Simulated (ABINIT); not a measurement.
# Cs: heat capacity C_V against temperature, fitted and tested on a withheld row

System: Cs, 1 Cs in the cell, space group Im-3m. Cell as run: a = 4.996, b = 4.996, c = 4.996 Å, angles 109.5, 109.5, 109.5°, 1 atoms. From the study “Cs (Im-3m): phonons and their coupling to the electrons”.

Method: DFT LDA, scalar-relativistic, plane waves, PseudoDojo norm-conserving pseudopotentials (ABINIT 10.8.3). Settings shared by all rows: cutoff 18 Ha, 8×8×8 k-mesh, nonlocal form Legendre, Gaussian occupations, smearing width 0.01 Ha, 4×4×4 q-mesh, DOS mesh 11×11×11. These are harmonic frequencies at zero temperature: anharmonic shifts and linewidths and thermal expansion are left out. Spin-orbit coupling is left out, which can matter for the heavy elements here.

Harmonic thermodynamic functions per atom, summed over the density of states scaled to three modes an atom; melting is ignored.

Computed values, one withheld:

```
temperature (K)  heat capacity C_V (J/mol-atom/K)
              0                              0.00
             50                             23.73
            100                             24.63
            200                                 ?
            300                             24.91
            400                             24.92
            500                             24.93
            600                             24.94
            700                             24.94
            800                             24.94
            900                             24.94
           1000                             24.94
```

Fit the rows given and predict the heat capacity C_V at temperature = 200 K.

**Law.** At high temperature the harmonic heat capacity approaches 3R as C_V = 3R (1 − Θ²/20T² + b/T⁴), a parabola in 1/T², with Θ the second-moment Debye temperature. Only rows above 0.85 × 3R are used. In symbols, C_V = c0 + c1 w + c2 w², w = 10⁴/T², with heat capacity C_V in J/mol-atom/K.

**Fit.** Least squares on 10 rows gives c0 = 24.9444, c1 = -0.31822 and c2 = 0.0036525.

```
temperature (K)         w  computed     fit  computed − fit
             50         4     23.73  23.730           0.000
            100         1     24.63  24.630           0.000
            300   0.11111     24.91  24.909           0.001
            400    0.0625     24.92  24.925          -0.005
            500      0.04     24.93  24.932          -0.002
            600  0.027778     24.94  24.936           0.004
            700  0.020408     24.94  24.938           0.002
            800  0.015625     24.94  24.939           0.001
            900  0.012346     24.94  24.940           0.000
           1000      0.01     24.94  24.941          -0.001
```

The intercept, 24.94, stands against 3R = 24.94 J/(mol K). From the linear term, Θ = √(−20 × 10⁴ c1 / c0) = 50.5 K.

**Prediction.** At temperature = 200 K, w = 0.25, so the law predicts 24.865 J/mol-atom/K. The computed value is 24.86 J/mol-atom/K, within one unit of its last digit of the prediction. The row lies between fitted rows, so this is an interpolation. The miss is of the size of the rounding of the printed values.

Measured cost of this study's runs, whether or not they are used above (ABINIT, LDA, Cs, 1 atom, k-mesh 8×8×8, cutoff 18 Ha), on shared hosts:

| run | q-mesh | hardware | wall time |
| --- | --- | --- | --- |
| single point | – | 4 MPI ranks of Arm Neoverse V1 | 11 s |
| phonons by linear response | 4×4×4 | 4 MPI ranks of Arm Neoverse V1 | 19 min |
| phonon density of states | 4×4×4 | 1 thread of Arm Neoverse V1 | 0.52 s |

Each time is that of one step. Some steps read the files of earlier runs, which need not all be listed here.

[Host names and launcher messages were left out of these logs when they were recorded.]

[Logs are printed without paths, hosts, clocks, repeated set-up lines and the standing remarks that a program may print on its own settings, such as how far it seeks lower states.]

[Hosts, paths, dates, database ids (printed as entryN), source tags and the programs' standing remarks are cut or masked in the printed files.]
